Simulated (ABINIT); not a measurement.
# Cl (Cmce): G0W0 in ABINIT against the exchange cutoff

Wanted: the cheapest exchange cutoff that holds the gap of Cl (Cmce).

Method: PBE and many-body steps on it, plane waves, in ABINIT 10.8.3.

## 1. Set-up

The structure is orthorhombic, space group Cmce (No. 64). Conventional cell: a = 6.290 Å, b = 4.500 Å, c = 8.210 Å, α = 90.00°, β = 90.00°, γ = 90.00°. Nearest to Cl lie 1 Cl at 2.02 Å.

The cell and positions come from the Crystallography Open Database and are kept as given unless a step says otherwise.

## 2. Screening, 4×4×2 mesh, 101 bands, screening to 130.6 eV

This step: ABINIT 10.8.3; RPA screening on PBE, plane waves, norm-conserving pseudopotentials.

The RPA dielectric matrix is built and inverted for each q.

The input, run.abi:

```
acell 3*1.0 Angstrom
rprim 
  3.145000000000 -2.250000000000 0.000000000000
  3.145000000000 2.250000000000 0.000000000000
  0.000000000000 0.000000000000 8.210000000000
ntypat 1
znucl 17
natom 4
typat 1 1 1 1
xred 
  0.870000000000 0.130000000000 0.100000000000
  0.630000000000 0.370000000000 0.600000000000
  0.130000000000 0.870000000000 0.900000000000
  0.370000000000 0.630000000000 0.400000000000
pp_dirpath "pseudos"
pseudos "Cl.upf"
ecut 25
ngkpt 4 4 2
nshiftk 1
shiftk 0 0 0
kptopt 1
chksymbreak 0
istwfk *1
occopt 1
irdwfk 1
optdriver 3
nband 101
ecuteps 4.8
inclvkb 2
awtr 1
symchi 1
indata_prefix "in"
outdata_prefix "out"
tmpdata_prefix "tmp"
```

The run is started by

```bash
$ OMP_NUM_THREADS=1 mpirun -n 4 abinit run.abi > log
```

The log of the run:

```text
.Version 10.8.3 of ABINIT. v10.8.2 released Aug 2026.

 Symmetries : space group Cm c a (# 64); Bravais oC (1-face-center ortho.)
[... echo of the input left out ...]
== DATASET  1 ==================================================================
-   mpi_nproc: 4, omp_nthreads: 1 (-1 if OMP is not activated)

--- !DatasetInfo
iteration_state: {dtset: 1, }
dimensions: {natom: 4, nkpt: 14, mband: 101, nsppol: 1, nspinor: 1, nspden: 1, mpw: 4726, }
cutoff_energies: {ecut:  25.0, pawecutdg:  -1.0, }
electrons: {nelect:   2.80000000E+01, charge:   0.00000000E+00, occopt:   1.00000000E+00, tsmear:   1.00000000E-02, }

 SCREENING: Calculation of the susceptibility and dielectric matrices

 Based on a program developped by R.W. Godby, V. Olevano, G. Onida, and L. Reining.
 Incorporated in ABINIT by V. Olevano, G.-M. Rignanese, and M. Torrent.
.Using double precision arithmetic ; gwpc =  8

[... cell and pseudopotentials left out ...]
--------------------------------------------------------------------------------

 ==== K-mesh for the wavefunctions ====
 Number of points in the irreducible wedge :    14
[... list of points left out ...]
 Together with  8 symmetry operations and time-reversal symmetry
 yields    32 points in the full Brillouin Zone.

 ==== Q-mesh for the screening function ====
 Number of points in the irreducible wedge :    14
[... list of points left out ...]
 Together with  8 symmetry operations and time-reversal symmetry
 yields    32 points in the full Brillouin Zone.

 setmesh: FFT mesh size selected  =    24x   24x   54
          total number of points  =        31104

 vcoul_init : cutoff-mode = AUXILIARY_FUNCTION
 q-points for optical limit:   1
     1)      0.000010    0.000020    0.000030

- screening: taking advantage of time-reversal symmetry
- Maximum band index for partially occupied states nbvw = 14
- Remaining bands to be divided among processors   nbcw = 87
- Number of bands treated by each node ~21

 Number of electrons calculated from density =   28.0000; Expected =   28.0000
 average of density, n =  0.035710
 r_s =    1.8838
 omega_plasma =   18.2284 [eV]

 calculating chi0 at frequencies [eV] :
  1    0.000000E+00    0.000000E+00
  2    0.000000E+00    1.822838E+01

--------------------------------------------------------------------------------
  q-point number  1        q = ( 0.000000, 0.000000, 0.000000) [r.l.u.]
--------------------------------------------------------------------------------
[... chi0 elements left out ...]
 For q-point:  0.000010 0.000020 0.000030
  dielectric constant =   2.8084
  dielectric constant without local fields =   3.4583

  Average fulfillment of the sum rule on Im[epsilon] for q-point    1 :     65.85  [%]
[... wings left out ...]
  q-point number  2        q = ( 0.250000, 0.000000, 0.000000) [r.l.u.]
--------------------------------------------------------------------------------
[... chi0 elements left out ...]
  Average fulfillment of the sum rule on Im[epsilon] for q-point    2 :     71.01  [%]

 [... 12 further q-points ...]
```

Elapsed: 70 s, on 4 MPI ranks of Arm Neoverse V2, shared host; peak memory 1.5 GiB.

Numbers from this step:

| Quantity | Value |
| --- | --- |
| ε∞ with local fields, on this mesh, along the program's q direction | 2.808 |
| the same without local fields | 3.458 |
| plasma frequency | 18.23 eV |
| plane waves in the screening matrix | 403 |

Local fields lower ε∞ by 19 %. On a Γ-centred mesh this coarse the value itself is usually too large, while a short band sum pulls it down.

## 3. 2.5 Ha

This step: G0W0 on PBE, plane waves, norm-conserving pseudopotentials.

run.abi: that of step 2 with these lines changed.

```diff
@@ -25,8 +25,17 @@
 irdwfk 1
-optdriver 3
+optdriver 4
 nband 101
+gwcalctyp 0
+ecutsigx 2.5
+symsigma 1
+nkptgw 2
+kptgw 
+  0.5000000000 0.5000000000 0.0000000000
+  0.0000000000 0.0000000000 0.0000000000
+bdgw 
+  13 16
+  13 16
 ecuteps 4.8
-inclvkb 2
-awtr 1
-symchi 1
+irdscr 1
+ppmodel 1
 indata_prefix "in"
```

The log of the run:

```text
.Version 10.8.3 of ABINIT. v10.8.2 released Aug 2026.

 Symmetries : space group Cm c a (# 64); Bravais oC (1-face-center ortho.)
[... echo of the input left out ...]
== DATASET  1 ==================================================================
-   mpi_nproc: 4, omp_nthreads: 1 (-1 if OMP is not activated)

--- !DatasetInfo
iteration_state: {dtset: 1, }
dimensions: {natom: 4, nkpt: 14, mband: 101, nsppol: 1, nspinor: 1, nspden: 1, mpw: 4726, }
cutoff_energies: {ecut:  25.0, pawecutdg:  -1.0, }
electrons: {nelect:   2.80000000E+01, charge:   0.00000000E+00, occopt:   1.00000000E+00, tsmear:   1.00000000E-02, }

 SIGMA: Calculation of the GW corrections

 Based on a program developped by R.W. Godby, V. Olevano, G. Onida, and L. Reining.
 Incorporated in ABINIT by V. Olevano, G.-M. Rignanese, and M. Torrent.
.Using double precision arithmetic ; gwpc =  8

[... cell and pseudopotentials left out ...]
--------------------------------------------------------------------------------

 ==== K-mesh for the wavefunctions ====
 Number of points in the irreducible wedge :    14
[... list of points left out ...]
 Together with  8 symmetry operations and time-reversal symmetry
 yields    32 points in the full Brillouin Zone.

 ==== Q-mesh for screening function ====
 Number of points in the irreducible wedge :    14
[... list of points left out ...]
 Together with  8 symmetry operations and time-reversal symmetry
 yields    32 points in the full Brillouin Zone.

 vcoul_init : cutoff-mode = AUXILIARY_FUNCTION
 q-points for optical limit:   1
     1)      0.000010    0.000020    0.000030
 setmesh: FFT mesh size selected  =    24x   24x   48
          total number of points  =        27648

 Number of electrons calculated from density =   28.0000; Expected =   28.0000
 average of density, n =  0.035710
 r_s =    1.8838
 omega_plasma =   18.2284 [eV]

 === KS Band Gaps ===
  >>>> For spin  1
   Minimum direct gap =   2.5251 [eV], located at k-point      :   0.0000  0.0000  0.0000
   Fundamental gap    =   2.4691 [eV], Top of valence bands at :   0.5000  0.5000  0.0000
                                       Bottom of conduction at :   0.0000  0.0000  0.0000
 SIGMA fundamental parameters:
 PLASMON POLE MODEL  1
 number of plane-waves for SigmaX                  153
 number of plane-waves for SigmaC and W            153
 number of plane-waves for wavefunctions          4675
 number of bands                                   101
 number of independent spin polarizations            1
 number of spinorial components                      1
 number of k-points in IBZ                          14
 number of q-points in IBZ                          14
 number of symmetry operations                       8
 number of k-points in BZ                           32
 number of q-points in BZ                           32
 number of frequencies for dSigma/dE                 9
 frequency step for dSigma/dE [eV]                0.25
 number of omega for Sigma on real axis              0
 max omega for Sigma on real axis  [eV]           0.00
 zcut for avoiding poles [eV]                     0.10

 EPSILON^-1 parameters (SCR file):
 dimension of the eps^-1 matrix on file            403
 dimension of the eps^-1 matrix used               153
 number of plane-waves for wavefunctions          4675
 number of bands                                   101
 number of q-points in IBZ                          14
 number of frequencies                               2
 number of real frequencies                          1
 number of imag frequencies                          1

 matrix elements of self-energy operator (all in [eV])

 Perturbative Calculation

--- !SelfEnergy_ee
iteration_state: {dtset: 1, }
kpoint     : [   0.500,    0.500,    0.000, ]
spin       : 1
KS_gap     :    2.546
QP_gap     :    5.871
Delta_QP_KS:    3.325
data: !SigmaeeData |
     Band     E0 <VxcDFT>   SigX SigC(E0)      Z dSigC/dE  Sig(E)    E-E0       E
       13  -1.186 -14.321 -17.676   2.765   0.797  -0.255 -14.791  -0.471  -1.657
       14  -0.824 -14.674 -18.056   2.785   0.800  -0.250 -15.151  -0.477  -1.301
       15   1.722 -14.106  -7.702  -2.861   0.804  -0.244 -11.258   2.848   4.570
       16   1.912 -14.243  -7.773  -2.862   0.802  -0.247 -11.350   2.893   4.805

--- !SelfEnergy_ee
iteration_state: {dtset: 1, }
kpoint     : [   0.000,    0.000,    0.000, ]
spin       : 1
KS_gap     :    2.525
QP_gap     :    5.777
Delta_QP_KS:    3.252
data: !SigmaeeData |
     Band     E0 <VxcDFT>   SigX SigC(E0)      Z dSigC/dE  Sig(E)    E-E0       E
       13  -0.970 -14.511 -17.971   2.808   0.799  -0.252 -15.032  -0.520  -1.490
       14  -0.880 -14.708 -18.106   2.814   0.799  -0.252 -15.175  -0.467  -1.347
       15   1.645 -13.980  -7.685  -2.838   0.806  -0.241 -11.195   2.785   4.431
       16   2.208 -14.626  -7.851  -2.983   0.798  -0.253 -11.600   3.026   5.233

== END DATASET(S) ==============================================================
================================================================================

 -outvars: echo values of variables after computation  --------
           etotal      0.0000000000E+00
            nband         101
             nkpt          14
          spgroup          64
 [... the other variables as echoed above ...]

 Calculation completed.
```

Wall time 4.7 s (4 MPI ranks); peak memory 1.1 GiB.

Numbers from this step:

```
G0W0 gap on the points computed              : 5.732 eV
starting gap on the mesh                     : 2.469 eV
k of the valence top                         : 0.5, 0.5, 0
k of the conduction bottom                   : 0, 0, 0
Z at the valence top                         : 0.8
Z at the conduction bottom                   : 0.806
least direct G0W0 gap on the computed points : 5.778 eV
```

## 4. 5 Ha

run.abi: that of step 3 with these lines changed.

```diff
@@ -28,3 +28,3 @@
 gwcalctyp 0
-ecutsigx 2.5
+ecutsigx 5
 symsigma 1
```

The log of the run:

```text
.Version 10.8.3 of ABINIT. v10.8.2 released Aug 2026.

 Symmetries : space group Cm c a (# 64); Bravais oC (1-face-center ortho.)
[... echo of the input left out ...]
== DATASET  1 ==================================================================
-   mpi_nproc: 4, omp_nthreads: 1 (-1 if OMP is not activated)

--- !DatasetInfo
iteration_state: {dtset: 1, }
dimensions: {natom: 4, nkpt: 14, mband: 101, nsppol: 1, nspinor: 1, nspden: 1, mpw: 4726, }
cutoff_energies: {ecut:  25.0, pawecutdg:  -1.0, }
electrons: {nelect:   2.80000000E+01, charge:   0.00000000E+00, occopt:   1.00000000E+00, tsmear:   1.00000000E-02, }

 SIGMA: Calculation of the GW corrections

 Based on a program developped by R.W. Godby, V. Olevano, G. Onida, and L. Reining.
 Incorporated in ABINIT by V. Olevano, G.-M. Rignanese, and M. Torrent.
.Using double precision arithmetic ; gwpc =  8

[... cell and pseudopotentials left out ...]
--------------------------------------------------------------------------------

 ==== K-mesh for the wavefunctions ====
 Number of points in the irreducible wedge :    14
[... list of points left out ...]
 Together with  8 symmetry operations and time-reversal symmetry
 yields    32 points in the full Brillouin Zone.

 ==== Q-mesh for screening function ====
 Number of points in the irreducible wedge :    14
[... list of points left out ...]
 Together with  8 symmetry operations and time-reversal symmetry
 yields    32 points in the full Brillouin Zone.

 vcoul_init : cutoff-mode = AUXILIARY_FUNCTION
 q-points for optical limit:   1
     1)      0.000010    0.000020    0.000030
 setmesh: FFT mesh size selected  =    24x   24x   54
          total number of points  =        31104

 Number of electrons calculated from density =   28.0000; Expected =   28.0000
[...]
number of omega for Sigma on real axis              0
 max omega for Sigma on real axis  [eV]           0.00
 zcut for avoiding poles [eV]                     0.10

 EPSILON^-1 parameters (SCR file):
 dimension of the eps^-1 matrix on file            403
 dimension of the eps^-1 matrix used               403
 number of plane-waves for wavefunctions          4675
 number of bands                                   101
 number of q-points in IBZ                          14
 number of frequencies                               2
 number of real frequencies                          1
 number of imag frequencies                          1

 matrix elements of self-energy operator (all in [eV])

 Perturbative Calculation

--- !SelfEnergy_ee
iteration_state: {dtset: 1, }
kpoint     : [   0.500,    0.500,    0.000, ]
spin       : 1
KS_gap     :    2.546
QP_gap     :    5.800
Delta_QP_KS:    3.254
data: !SigmaeeData |
     Band     E0 <VxcDFT>   SigX SigC(E0)      Z dSigC/dE  Sig(E)    E-E0       E
       13  -1.186 -14.321 -18.558   2.693   0.789  -0.267 -15.539  -1.218  -2.404
       14  -0.824 -14.674 -18.924   2.668   0.792  -0.262 -15.927  -1.253  -2.077
       15   1.722 -14.106  -8.802  -2.782   0.793  -0.261 -12.105   2.001   3.723
[...]
--- !SelfEnergy_ee
iteration_state: {dtset: 1, }
kpoint     : [   0.000,    0.000,    0.000, ]
spin       : 1
KS_gap     :    2.525
QP_gap     :    5.707
Delta_QP_KS:    3.182
data: !SigmaeeData |
     Band     E0 <VxcDFT>   SigX SigC(E0)      Z dSigC/dE  Sig(E)    E-E0       E
[...]
15   1.645 -13.980  -8.787  -2.758   0.795  -0.258 -12.044   1.936   3.581
       16   2.208 -14.626  -9.008  -2.918   0.787  -0.271 -12.502   2.125   4.332

== END DATASET(S) ==============================================================
================================================================================

 -outvars: echo values of variables after computation  --------
           etotal      0.0000000000E+00
            nband         101
             nkpt          14
          spgroup          64
 [... the other variables as echoed above ...]

 Calculation completed.
```

Wall time 19 s (4 MPI ranks); peak memory 1.6 GiB.

This step gave:

```yaml
g0w0_gap_on_the_points_computed: 5.658 eV
starting_gap_on_the_mesh: 2.469 eV
k_of_the_valence_top: 0.5, 0.5, 0
k_of_the_conduction_bottom: 0, 0, 0
z_at_the_valence_top: 0.792
z_at_the_conduction_bottom: 0.795
least_direct_g0w0_gap_on_the_computed_points: 5.707 eV
```

[end of part 1 of 2]

[Paths, hosts, dates, memory and timing lines, banners, echoed tables and standing remarks are left out of the program output.]

[Logs are printed without paths, hosts, clocks, repeated set-up lines and the standing remarks that a program may print on its own settings, such as how far it seeks lower states.]

[Runs of the session that timed out or met a known fault of the program may be left out.]

[Hosts, paths, dates, database ids (printed as entryN), source tags and the programs' standing remarks are cut or masked in the printed files.]

[G0W0 gaps are taken among the corrected bands and points alone; a level outside them can change the order at an edge.]

[Where the unnamed code stands beside ABINIT at settings called matched, ABINIT's density can come from a denser mesh and the files from another edition; pairs whose starting gaps differed by over 0.03 eV were left out, so agreement reads better than it is.]
